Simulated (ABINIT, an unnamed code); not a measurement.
# BAs (F-43m): one start, several treatments of the self-energy, part 2 of 2

How much does the gap of BAs (F-43m) depend on the approximation to the self-energy?

ABINIT 10.8.3.22 (patched build); LDA and many-body steps on it, plane waves. Known limits of the many-body steps: not at the basis limit; exchange with frozen shells missing; no spin-orbit coupling; coarse k mesh.

So far. Step 5 (G0W0, Hybertsen-Louie plasmon pole): Against G0W0 in ABINIT (4×4×4 mesh, 42 bands, screening to 141.5 eV, Godby-Needs plasmon pole), the gap moves by +0.018 eV. Step 6 (G0W0, von der Linden-Horsch plasmon pole): Against G0W0 in ABINIT (4×4×4 mesh, 42 bands, screening to 141.5 eV, Godby-Needs plasmon pole), the gap moves by +0.003 eV.

## (7) One-shot COHSEX

This step: one-shot COHSEX on LDA, plane waves, norm-conserving pseudopotentials.

File run.abi:

```
acell 3*1.0 Angstrom
rprim 
  -0.000000000000 2.388500000000 2.388500000000
  2.388500000000 -0.000000000000 2.388500000000
  2.388500000000 2.388500000000 -0.000000000000
ntypat 2
znucl 5 33
natom 2
typat 1 2
xred 
  0.000000000000 0.000000000000 0.000000000000
  0.250000000000 0.250000000000 0.250000000000
pp_dirpath "pseudos"
pseudos "B.upf, As.upf"
ecut 34
ngkpt 4 4 4
nshiftk 1
shiftk 0 0 0
kptopt 1
chksymbreak 0
istwfk *1
occopt 1
irdwfk 1
optdriver 4
nband 42
gwcalctyp 7
ecutsigx 34
symsigma 1
nkptgw 2
kptgw 
  0.0000000000 0.0000000000 0.0000000000
  0.5000000000 0.5000000000 0.0000000000
bdgw 
  7 12
  8 11
ecuteps 5.2
irdscr 1
indata_prefix "in"
outdata_prefix "out"
tmpdata_prefix "tmp"
```

On the command line:

```console
$ abinit run.abi > log
```

Numbers of over 12 decimals in the logs are rounded to 6 here.

Output:

```text
.Version 10.8.3.22 of ABINIT. v10.8.2 released Aug 2026.

 Symmetries : space group F-4 3 m (#216); Bravais cF (face-center cubic)
[... echo of the input left out ...]
== DATASET  1 ==================================================================
-   mpi_nproc: 1, omp_nthreads: -1 (-1 if OMP is not activated)

--- !DatasetInfo
iteration_state: {dtset: 1, }
dimensions: {natom: 2, nkpt: 8, mband: 42, nsppol: 1, nspinor: 1, nspden: 1, mpw: 1807, }
cutoff_energies: {ecut:  34.0, pawecutdg:  -1.0, }
[...]
Band     E0 <VxcDFT>   SigX SigC(E0)      Z dSigC/dE  Sig(E)    E-E0       E
[...]
10   7.792 -11.361  -6.620  -5.866   1.000   0.000 -12.485  -1.125   6.667
       11   7.889 -11.104  -6.492  -5.727   1.000   0.000 -12.220  -1.116   6.773

== END DATASET(S) ==============================================================
================================================================================

 -outvars: echo values of variables after computation  --------
           etotal      0.0000000000E+00
            nband          42
             nkpt           8
          spgroup         216
 [... the other variables as echoed above ...]

 Calculation completed.
```

Numbers from this step:

| Item | Value |
| --- | --- |
| quasiparticle gap on the points computed | 2.855 eV |
| starting gap on the mesh | 1.352 eV |
| k of the valence top | 0, 0, 0 |
| k of the conduction bottom | 0.5, 0.5, 0 |
| least direct quasiparticle gap on the computed points | 4.685 eV |

Against G0W0 in ABINIT (4×4×4 mesh, 42 bands, screening to 141.5 eV, Godby-Needs plasmon pole), the gap moves by +0.573 eV.

## (8) One-shot Hartree-Fock

This step: one-shot Hartree-Fock on LDA, plane waves, norm-conserving pseudopotentials.

Edit run.abi of step 7 so:

```diff
@@ -24,4 +24,4 @@
 optdriver 4
-nband 42
-gwcalctyp 7
+nband 13
+gwcalctyp 5
 ecutsigx 34
@@ -35,4 +35,4 @@
   8 11
-ecuteps 5.2
-irdscr 1
+ixc_sigma 40
+fftgw 31
 indata_prefix "in"
```

On the command line:

```console
$ abinit run.abi > log
```

Output:

```text
.Version 10.8.3.22 of ABINIT. v10.8.2 released Aug 2026.

 Symmetries : space group F-4 3 m (#216); Bravais cF (face-center cubic)
[... echo of the input left out ...]
== DATASET  1 ==================================================================
-   mpi_nproc: 1, omp_nthreads: -1 (-1 if OMP is not activated)

--- !DatasetInfo
iteration_state: {dtset: 1, }
dimensions: {natom: 2, nkpt: 8, mband: 13, nsppol: 1, nspinor: 1, nspden: 1, mpw: 1807, }
cutoff_energies: {ecut:  34.0, pawecutdg:  -1.0, }
[...]
Band     E0 <VxcDFT>   SigX SigC(E0)      Z dSigC/dE  Sig(E)    E-E0       E
[...]
10   7.792 -11.361  -6.620   0.000   1.000   0.000  -6.620   4.741  12.533
       11   7.889 -11.104  -6.492   0.000   1.000   0.000  -6.492   4.611  12.501

== END DATASET(S) ==============================================================
================================================================================

 -outvars: echo values of variables after computation  --------
           etotal      0.0000000000E+00
            nband          13
             nkpt           8
          spgroup         216
 [... the other variables as echoed above ...]

 Calculation completed.
```

This step gave:

| Item | Value |
| --- | --- |
| quasiparticle gap on the points computed | 7.963 eV |
| starting gap on the mesh | 1.352 eV |
| k of the valence top | 0, 0, 0 |
| k of the conduction bottom | 0.5, 0.5, 0 |
| least direct quasiparticle gap on the computed points | 9.719 eV |

Against G0W0 in ABINIT (4×4×4 mesh, 42 bands, screening to 141.5 eV, Godby-Needs plasmon pole), the gap moves by +5.681 eV.

## (9) Screening, 4×4×4 mesh, 42 bands, screening to 141.5 eV

This step: RPA screening on LDA, plane waves, norm-conserving pseudopotentials.

Edit run.abi of step 8 so:

```diff
@@ -23,16 +23,14 @@
 irdwfk 1
-optdriver 4
-nband 13
-gwcalctyp 5
-ecutsigx 34
-symsigma 1
-nkptgw 2
-kptgw 
-  0.0000000000 0.0000000000 0.0000000000
-  0.5000000000 0.5000000000 0.0000000000
-bdgw 
-  7 12
-  8 11
-ixc_sigma 40
-fftgw 31
+optdriver 3
+nband 42
+ecuteps 5.2
+inclvkb 2
+awtr 1
+symchi 1
+gwcalctyp 2
+nfreqre 16
+freqremax 40 eV
+nfreqim 8
+spmeth 1
+nomegasf 120
 indata_prefix "in"
```

On the command line:

```console
$ abinit run.abi > log
```

Output:

```text
.Version 10.8.3.22 of ABINIT. v10.8.2 released Aug 2026.

 Symmetries : space group F-4 3 m (#216); Bravais cF (face-center cubic)
[... echo of the input left out ...]
== DATASET  1 ==================================================================
-   mpi_nproc: 1, omp_nthreads: -1 (-1 if OMP is not activated)

--- !DatasetInfo
iteration_state: {dtset: 1, }
dimensions: {natom: 2, nkpt: 8, mband: 42, nsppol: 1, nspinor: 1, nspden: 1, mpw: 1807, }
cutoff_energies: {ecut:  34.0, pawecutdg:  -1.0, }
electrons: {nelect:   1.80000000E+01, charge:   0.00000000E+00, occopt:   1.00000000E+00, tsmear:   1.00000000E-02, }

 SCREENING: Calculation of the susceptibility and dielectric matrices

 Based on a program developped by R.W. Godby, V. Olevano, G. Onida, and L. Reining.
 Incorporated in ABINIT by V. Olevano, G.-M. Rignanese, and M. Torrent.
.Using double precision arithmetic ; gwpc =  8

[... cell and pseudopotentials left out ...]
--------------------------------------------------------------------------------

 ==== K-mesh for the wavefunctions ====
 Number of points in the irreducible wedge :     8
[... list of points left out ...]
 Together with 24 symmetry operations and time-reversal symmetry
 yields    64 points in the full Brillouin Zone.

 ==== Q-mesh for the screening function ====
 Number of points in the irreducible wedge :     8
[... list of points left out ...]
 Together with 24 symmetry operations and time-reversal symmetry
 yields    64 points in the full Brillouin Zone.

 setmesh: FFT mesh size selected  =    24x   24x   24
          total number of points  =        13824

 vcoul_init : cutoff-mode = AUXILIARY_FUNCTION
 q-points for optical limit:   1
     1)      0.000010    0.000020    0.000030

- screening: taking advantage of time-reversal symmetry
- Maximum band index for partially occupied states nbvw = 9
- Remaining bands to be divided among processors   nbcw = 33
- Number of bands treated by each node ~33

 Number of electrons calculated from density =   18.0000; Expected =   18.0000
 average of density, n =  0.097875
 r_s =    1.3461
 omega_plasma =   30.1780 [eV]

 calculating chi0 at frequencies [eV] :
  1    0.000000E+00    0.000000E+00
  2    2.666667E+00    0.000000E+00
  3    5.333333E+00    0.000000E+00
[...]
23    0.000000E+00    7.685815E+01
 24    0.000000E+00    1.082171E+02

--------------------------------------------------------------------------------
  q-point number  1        q = ( 0.000000, 0.000000, 0.000000) [r.l.u.]
--------------------------------------------------------------------------------
[... chi0 elements left out ...]
  [... further frequencies ...]

 No. of calculated frequencies >  15, stop printing
 For q-point:  0.000010 0.000020 0.000030
  dielectric constant =  14.1997
  dielectric constant without local fields =  15.5796

  Average fulfillment of the sum rule on Im[epsilon] for q-point    1 :     44.42  [%]
[... wings left out ...]
  q-point number  2        q = ( 0.250000, 0.000000, 0.000000) [r.l.u.]
--------------------------------------------------------------------------------
[... chi0 elements left out ...]
  [... further frequencies ...]

 No. of calculated frequencies >  15, stop printing
  Average fulfillment of the sum rule on Im[epsilon] for q-point    2 :     57.71  [%]

 [... 6 further q-points ...]
```

Numbers from this step:

```yaml
eps_infinity_with_local_fields_on_this_mesh_along_the_program_s_q_direction: 14.20
the_same_without_local_fields: 15.58
plasma_frequency: 30.18 eV
plane_waves_in_the_screening_matrix: 113
```

## (10) G0W0, contour deformation

This step: G0W0 on LDA, plane waves, norm-conserving pseudopotentials.

Edit run.abi of step 9 so:

```diff
@@ -23,14 +23,16 @@
 irdwfk 1
-optdriver 3
+optdriver 4
 nband 42
+gwcalctyp 2
+ecutsigx 34
+symsigma 1
+nkptgw 2
+kptgw 
+  0.0000000000 0.0000000000 0.0000000000
+  0.5000000000 0.5000000000 0.0000000000
+bdgw 
+  7 12
+  8 11
 ecuteps 5.2
-inclvkb 2
-awtr 1
-symchi 1
-gwcalctyp 2
-nfreqre 16
-freqremax 40 eV
-nfreqim 8
-spmeth 1
-nomegasf 120
+irdscr 1
 indata_prefix "in"
```

On the command line:

```console
$ abinit run.abi > log
```

Output:

```text
.Version 10.8.3.22 of ABINIT. v10.8.2 released Aug 2026.

 Symmetries : space group F-4 3 m (#216); Bravais cF (face-center cubic)
[... echo of the input left out ...]
== DATASET  1 ==================================================================
-   mpi_nproc: 1, omp_nthreads: -1 (-1 if OMP is not activated)

--- !DatasetInfo
iteration_state: {dtset: 1, }
dimensions: {natom: 2, nkpt: 8, mband: 42, nsppol: 1, nspinor: 1, nspden: 1, mpw: 1807, }
cutoff_energies: {ecut:  34.0, pawecutdg:  -1.0, }
[...]
Band     E0 <VxcDFT>   SigX SigC(E0)      Z dSigC/dE  Sig(E)    E-E0       E
[...]
11   7.889 -11.104  -6.492  -3.896   0.803  -0.245 -10.529   0.574   8.464
       11   0.000   0.000   0.000   0.000   0.000   0.000   0.000   0.000   0.000

== END DATASET(S) ==============================================================
================================================================================

 -outvars: echo values of variables after computation  --------
           etotal      0.0000000000E+00
            nband          42
             nkpt           8
          spgroup         216
 [... the other variables as echoed above ...]

 Calculation completed.
```

Numbers from this step:

| Item | Value |
| --- | --- |
| G0W0 gap on the points computed | 2.271 eV |
| starting gap on the mesh | 1.352 eV |
| k of the valence top | 0, 0, 0 |
| k of the conduction bottom | 0.5, 0.5, 0 |
| least direct G0W0 gap on the computed points | 4.101 eV |

Against G0W0 in ABINIT (4×4×4 mesh, 42 bands, screening to 141.5 eV, Godby-Needs plasmon pole), the gap moves by −0.011 eV.

## (11) The runs together

| run | mesh | bands | screening cutoff (eV) | DFT gap (eV) | gap on the mesh (eV) | direct (eV) | ε∞ used |
| --- | --- | --- | --- | --- | --- | --- | --- |
| G0W0, Godby-Needs plasmon pole | 4×4×4 | 42 | 141.5 | 1.352 | 2.282 | 4.110 | 14.10 |
| G0W0, Hybertsen-Louie plasmon pole | 4×4×4 | 42 | 141.5 | 1.352 | 2.300 | 4.235 | 14.10 |
| G0W0, von der Linden-Horsch plasmon pole | 4×4×4 | 42 | 141.5 | 1.352 | 2.285 | 4.220 | 14.10 |
| one-shot COHSEX | 4×4×4 | 42 | 141.5 | 1.352 | 2.855 | 4.685 | 14.10 |
| one-shot Hartree-Fock | 4×4×4 | - | - | 1.352 | 7.963 | 9.719 | - |
| G0W0, contour deformation | 4×4×4 | 42 | 141.5 | 1.352 | 2.271 | 4.101 | 14.20 |

## (12) Summary of results

```json
{
  "G0W0, Godby-Needs plasmon pole": "2.282 eV",
  "G0W0, Hybertsen-Louie plasmon pole": "2.300 eV",
  "G0W0, von der Linden-Horsch plasmon pole": "2.285 eV",
  "one-shot COHSEX": "2.855 eV",
  "one-shot Hartree-Fock": "7.963 eV",
  "G0W0, contour deformation": "2.271 eV",
  "known limits": "not at the basis limit; exchange with frozen shells missing; no spin-orbit coupling; coarse k mesh"
}
```

What this shows: G0W0, Hybertsen-Louie plasmon pole: +0.018 eV against G0W0, Godby-Needs plasmon pole. G0W0, von der Linden-Horsch plasmon pole: +0.003 eV against G0W0, Godby-Needs plasmon pole. One-shot COHSEX: +0.573 eV against G0W0, Godby-Needs plasmon pole. One-shot Hartree-Fock: +5.681 eV against G0W0, Godby-Needs plasmon pole. G0W0, contour deformation: −0.011 eV against G0W0, Godby-Needs plasmon pole. Bare exchange alone opens the gap to 7.96 eV; against G0W0, correlation takes back 5.68 eV. Static COHSEX lies above G0W0: it lacks the factor Z and overstates the Coulomb hole of the filled states. Against experiment, by G0W0, Godby-Needs plasmon pole: the gap of 2.28 eV lies +0.46 eV from the measured 1.82 eV (indirect, 300 K, 2019); the direct gap of 4.11 eV lies −0.01 eV from the measured 4.12 eV (direct, 300 K, 2019); the gap of 2.28 eV lies +0.26 eV from the measured 2.02 eV (indirect, 300 K, 2019). An exciton line or allowed optical edge lies below the quasiparticle gap by the binding energy; a forbidden edge can push the onset above it. These are gaps on the mesh, at modest bands and cutoff. The calculation has static nuclei and no excitons; a measured gap holds zero-point and thermal motion, which mostly lowers it. Bands and cutoff are finite, so the gap is not at the basis limit. The miss can reach some tenths of an eV and take either sign; the mesh is an error of its own. In the G0W0 runs levels were corrected at 2 k points alone, so a gap called «on the mesh» is the least over those, and an edge elsewhere would be missed. A denser mesh or path gives a starting gap of 1.16 eV: the GW mesh misses a band edge, so its gaps are not the fundamental one. The 4×4×4 mesh is coarse for this cell, which bears on the long-range parts of exchange and screening. The norm-conserving file of at least one element keeps a d shell over frozen s and p shells of the same row. Exchange with those shells is missing from the self-energy, an error of 0.3 to 0.9 eV in cases checked, whose sign depends on which edge lies on those atoms. The many-body steps are scalar-relativistic: spin-orbit coupling is not in them.

[Paths, hosts, dates, memory and timing lines, banners, echoed tables and standing remarks are left out of the program output.]

[Logs are printed without paths, hosts, clocks, repeated set-up lines and the standing remarks that a program may print on its own settings, such as how far it seeks lower states.]

[Runs of the session that timed out or met a known fault of the program may be left out.]

[Hosts, paths, dates, database ids (printed as entryN), source tags and the programs' standing remarks are cut or masked in the printed files.]

[G0W0 gaps are taken among the corrected bands and points alone; a level outside them can change the order at an edge.]

[Where the unnamed code stands beside ABINIT at settings called matched, ABINIT's density can come from a denser mesh and the files from another edition; pairs whose starting gaps differed by over 0.03 eV were left out, so agreement reads better than it is.]
